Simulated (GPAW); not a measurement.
## Energy-loss spectra of InP at finite momentum

What would EELS show for InP at finite q? The cell comes from an older database entry, whose edges can differ from later determinations, mostly by under a per cent.

Method: DFT, revPBE, plane-wave PAW (GPAW data sets), scalar-relativistic, RPA, finite momentum transfer, in GPAW 26.7.0.

The database entry behind the starting cell differs from later determinations by our own check (0.1 to 0.3 % short, probably kX units), so it need not match the best structure at ambient conditions.

## Step 1: Set-up

Symmetry: F-43m, No. 216, cubic system. The conventional cell has a = 5.861 Å, b = 5.861 Å, c = 5.861 Å, α = 90.00°, β = 90.00°, γ = 90.00°. In has 4 P at 2.54 Å nearest. Nearest to P lie 4 In at 2.54 Å. Farther neighbours are not listed.

## Step 2: Ground state

First the ground state: is it a metal or has it a gap?

This step: DFT, revPBE, plane-wave PAW (GPAW data sets), scalar-relativistic, ground state (GPAW 26.7.0).

File gs.py:

```python
from ase import Atoms
from ase.dft.bandgap import bandgap
from gpaw import GPAW, PW, FermiDirac

atoms = Atoms(['In', 'P'],
              cell=[[0.000000000000, 2.930500000000, 2.930500000000],
                    [2.930500000000, 0.000000000000, 2.930500000000],
                    [2.930500000000, 2.930500000000, 0.000000000000]],
              scaled_positions=[[0.000000000000, 0.000000000000, 0.000000000000],
                                [0.750000000000, 0.750000000000, 0.750000000000]],
              pbc=[True, True, True])
atoms.calc = GPAW(mode=PW(400), xc='revPBE', kpts={'size': (7, 7, 7), 'gamma': True},
                  occupations=FermiDirac(0.05), maxiter=150, txt='gs.txt')
print('energy (eV)', atoms.get_potential_energy())
print('Fermi level (eV)', atoms.calc.get_fermi_level())
print('valence electrons', atoms.calc.get_number_of_electrons())
print('gap (eV)', bandgap(atoms.calc, output=None)[0])
print('direct gap (eV)', bandgap(atoms.calc, direct=True, output=None)[0])
atoms.calc.write('gs.gpw')
```

Launch:

```bash
$ OMP_NUM_THREADS=1 python gs.py
```

Numbers of over 12 decimals in the logs are rounded to 6 here.

The log of the run:

```text
__  _  _
 | _ |_)|_||  |
 |__||  | ||/\| - 26.7.0

Versions:
  Python: 3.12.14
  ASE:    3.29.0
  Numpy:  2.5.5
  Scipy:  1.18.1
  Libxc:  7.0.0

Input parameters:
  mode=PW(ecut=400.0),
  kpts=MonkhorstPack(size=(7, 7, 7), gamma=True),
  maxiter=150,
  occupations=Occupations(name='fermi-dirac', width=0.05, fixmagmom=False),
  xc=XC(name='revPBE')

Diagonalizing LCAO Hamiltonian
Converting LCAO to pw mode

[...]
|          1 |        -9.108 |     2.000 |
|          2 |        -9.108 |     2.000 |
[...]
|         11 |         9.096 |     0.000 |
|         12 |         9.096 |     0.000 |

Gap: 0.802 eV
Transition (v -> c):
  (s=0, k=0, n=8, [0.00, 0.00, 0.00]) -> (s=0, k=0, n=9, [0.00, 0.00, 0.00])
No difference between direct/indirect transitions

--- standard output ---
energy (eV) -7.875373
Fermi level (eV) 5.424944
valence electrons 18.0
gap (eV) 0.802332
direct gap (eV) 0.802332
[key lines of the parts left out:]
Converged in 9 steps
Free energy:      -7.875374
dipole moment: (-16.868443, -16.868443, -16.868443)  # |e|*Ang
```

Wall time 4.3 s (1 thread of Intel Xeon Platinum 8488C (Sapphire Rapids), shared host); peak memory 0.13 GiB.

Read-outs, printed or worked out from the files:

| Item | Value |
| --- | --- |
| energy | -7.875 eV |
| Fermi energy | 5.425 eV |
| gap on the k-mesh | 0.8023 eV |
| direct gap on the mesh | 0.8023 eV |
| electrons | 18 |

There is a gap, 0.80 eV on this mesh (points off the mesh can give less).

## Step 3: Bands for the response

At the fixed density, many empty bands are solved on the mesh of the response, since the spectrum sums over them.

This step: DFT, revPBE, plane-wave PAW (GPAW data sets), scalar-relativistic, bands at fixed density (GPAW 26.7.0).

File nscf.py:

```python
from ase.dft.bandgap import bandgap
from gpaw import GPAW, FermiDirac

calc = GPAW('gs.gpw').fixed_density(kpts={'size': (16, 16, 16), 'gamma': True}, nbands=41, convergence={'bands': 35},
                                    occupations=FermiDirac(0.001), txt='nscf.txt')
print('gap (eV)', bandgap(calc, output=None)[0])
print('direct gap (eV)', bandgap(calc, direct=True, output=None)[0])
print('top band over the Fermi level (eV)', min(calc.get_eigenvalues(kpt=k)[34] for k in range(len(calc.get_ibz_k_points()))) - calc.get_fermi_level())
calc.write('full.gpw', mode='all')
```

Launch:

```bash
$ OMP_NUM_THREADS=1 python nscf.py
```

The log of the run:

```text
Diagonalizing LCAO Hamiltonian
Converting LCAO to pw mode
convergence criteria:
- Maximum integral of absolute [eigenst]ate change: 4e-08 eV^2 / valence electron
maximum number of iterations: 150

SCF iterations
|iter     |      energy | eigst |  dens |
|iter:   1||             | +3.40 |       |
|iter:   2||             | +1.94 |       |
|iter:   3||             | +0.96 |       |
[...]
|iter:  14||             | -6.46 |       |
|iter:  15||             | -6.96 |       |
|iter:  16||             | -7.47c|       |
SCF steps: 16
  __  _  _
 | _ |_)|_||  |
 |__||  | ||/\| - 26.7.0

Versions:
  Python: 3.12.14
  ASE:    3.29.0
  Numpy:  2.5.5
  Scipy:  1.18.1
  Libxc:  7.0.0

Input parameters:
  mode=PW(ecut=400.0),
  convergence={'bands': 35},
  gpts=array([20, 20, 20]),
  kpts=MonkhorstPack(size=(16, 16, 16), gamma=True),
  maxiter=150,
  nbands=41,
  occupations=Occupations(name='fermi-dirac', width=0.001, fixmagmom=False),
  parallel={},
  xc=XC(name='revPBE')

--- standard output ---
gap (eV) 0.802332
direct gap (eV) 0.802332
top band over the Fermi level (eV) 29.618625
```

Run time: 79 s. Hardware: 1 thread; peak memory 0.25 GiB.

## Step 4: Loss at finite momentum

At finite momentum transfer the loss function −Im 1/ε shows plasmons and single-particle transitions.

This step: DFT, revPBE, plane-wave PAW (GPAW data sets), scalar-relativistic, RPA, finite momentum transfer (GPAW 26.7.0).

File eels.py:

```python
import numpy as np
from gpaw.response.df import DielectricFunction

df = DielectricFunction('full.gpw', frequencies={'type': 'nonlinear', 'domega0': 0.03, 'omega2': 8},
                        ecut=50,
                        eta=0.1,
                        nbands=35,
                        txt='df.txt')
for i, q_c in enumerate([[0.0000000000, 0.0000000000, 0.1250000000], [0.0000000000, 0.0000000000, 0.2500000000], [0.0000000000, 0.0000000000, 0.5000000000]]):
    df.get_eels_spectrum(xc='RPA', q_c=np.array(q_c), filename=f'eels_{i}.csv')
```

Launch:

```bash
$ OMP_NUM_THREADS=1 python eels.py
```

The log of the run:

```text
Using integrator: PointIntegrator
NonLinearFrequencyDescriptor(from 0.000 to 49.462 eV, 464 points)
Nonperiodic BCs:  [False False False]
Using integrator: PointIntegrator
NonLinearFrequencyDescriptor(from 0.000 to 49.462 eV, 464 points)
Nonperiodic BCs:  [False False False]

Calculating chi0 body with:
    Ground state adapter containing:
    Number of spins: 1
    Number of kpoints: 4096
    Number of irreducible kpoints: 145
    Number of completely occupied states: 9
    Number of partially occupied states: 9

    Linear response parametrization:
    q_c: [0.0, 0.0, 0.125]
    Number of frequency points: 464
    Planewave cutoff: 50.0
    Number of bands: 35
    Number of planewaves: 43
    Broadening (eta): 0.1

Integrating chi0 body.

Symmetries of q_c:
    Direct symmetries (Uq -> q): 6
    Indirect symmetries (TUq -> q): 0
In total 6 allowed symmetries.

816 groups of equivalent kpoints. 80.078125% reduction.

Integral kind: spectral function
```

Run time: 49 s. Hardware: 1 thread; peak memory 0.26 GiB.

This step gave:

```
centre of weight of the strongest loss peak in the window : 14.41 eV
```

The loss function −Im 1/ε(q,E) has structure finer than the step of the table below, so its rows give means over 1 eV, whole bins alone (the curve runs from 0 to 29.5 eV). Peaks (eV: height): q = 0.23 Å⁻¹ 14.6: 2.63; q = 0.46 Å⁻¹ 15.1: 2.04; q = 0.93 Å⁻¹ 17.9: 1.31, 20.1: 1.30.

The momentum lies along (0.58, 0.58, -0.58); shown as far as the bands summed reach, 29 eV; sum at mesh points, not converged in k. The loss function −Im 1/ε(q,E) by energy loss; means over each step:

| energy loss (eV) | q = 0.23 Å⁻¹ | q = 0.46 Å⁻¹ | q = 0.93 Å⁻¹ |
| --- | --- | --- | --- |
| 1 | 0.00193 | 0.00109 | 7.1e-4 |
| 2 | 0.0128 | 0.00366 | 0.00236 |
| 3 | 0.0372 | 0.0155 | 0.00773 |
| 4 | 0.0631 | 0.0469 | 0.0215 |
| 5 | 0.0840 | 0.0758 | 0.0518 |
| 6 | 0.116 | 0.107 | 0.0790 |
| 7 | 0.160 | 0.139 | 0.0986 |
| 8 | 0.225 | 0.208 | 0.170 |
| 9 | 0.327 | 0.306 | 0.193 |
| 10 | 0.434 | 0.389 | 0.248 |
| 11 | 0.574 | 0.523 | 0.357 |
| 12 | 0.953 | 0.791 | 0.401 |
| 13 | 1.53 | 1.10 | 0.486 |
| 14 | 2.27 | 1.59 | 0.670 |
| 15 | 2.30 | 1.99 | 0.868 |
| 16 | 1.35 | 1.63 | 1.11 |
| 17 | 1.25 | 1.40 | 1.16 |
| 18 | 1.09 | 1.23 | 1.25 |
| 19 | 0.986 | 1.12 | 1.17 |
| 20 | 0.967 | 1.04 | 1.22 |
| 21 | 0.743 | 0.795 | 1.14 |
| 22 | 0.580 | 0.621 | 0.964 |
| 23 | 0.485 | 0.523 | 0.754 |
| 24 | 0.406 | 0.425 | 0.588 |
| 25 | 0.414 | 0.425 | 0.549 |
| 26 | 0.392 | 0.386 | 0.490 |
| 27 | 0.373 | 0.369 | 0.456 |
| 28 | 0.311 | 0.316 | 0.390 |

## Step 5: What came out

* centre of weight of the strongest loss peak in the window (loss at finite momentum, q = 0.23 per Å): 14.4 eV

What this shows: At q = 0.23 Å⁻¹ the loss function has distinct maxima near 14.6 eV and 17.0 eV. Heights and fine structure depend on the k-mesh and the broadening typed. The window ends at 29 eV, and stronger loss can lie above it. Excitons are missing, and the revPBE gap sets the onset of loss too low as a rule. Besides steps told in other documents, this task had 2 runs with a known fault of program or setting; those not told in a step above aren't shown.

[Machine, clock and banner lines and Python warnings are left out of the logs.]

[Logs are printed without paths, hosts, clocks, repeated set-up lines and the standing remarks that a program may print on its own settings, such as how far it seeks lower states.]

[Hosts, paths, dates, database ids (printed as entryN), source tags and the programs' standing remarks are cut or masked in the printed files.]
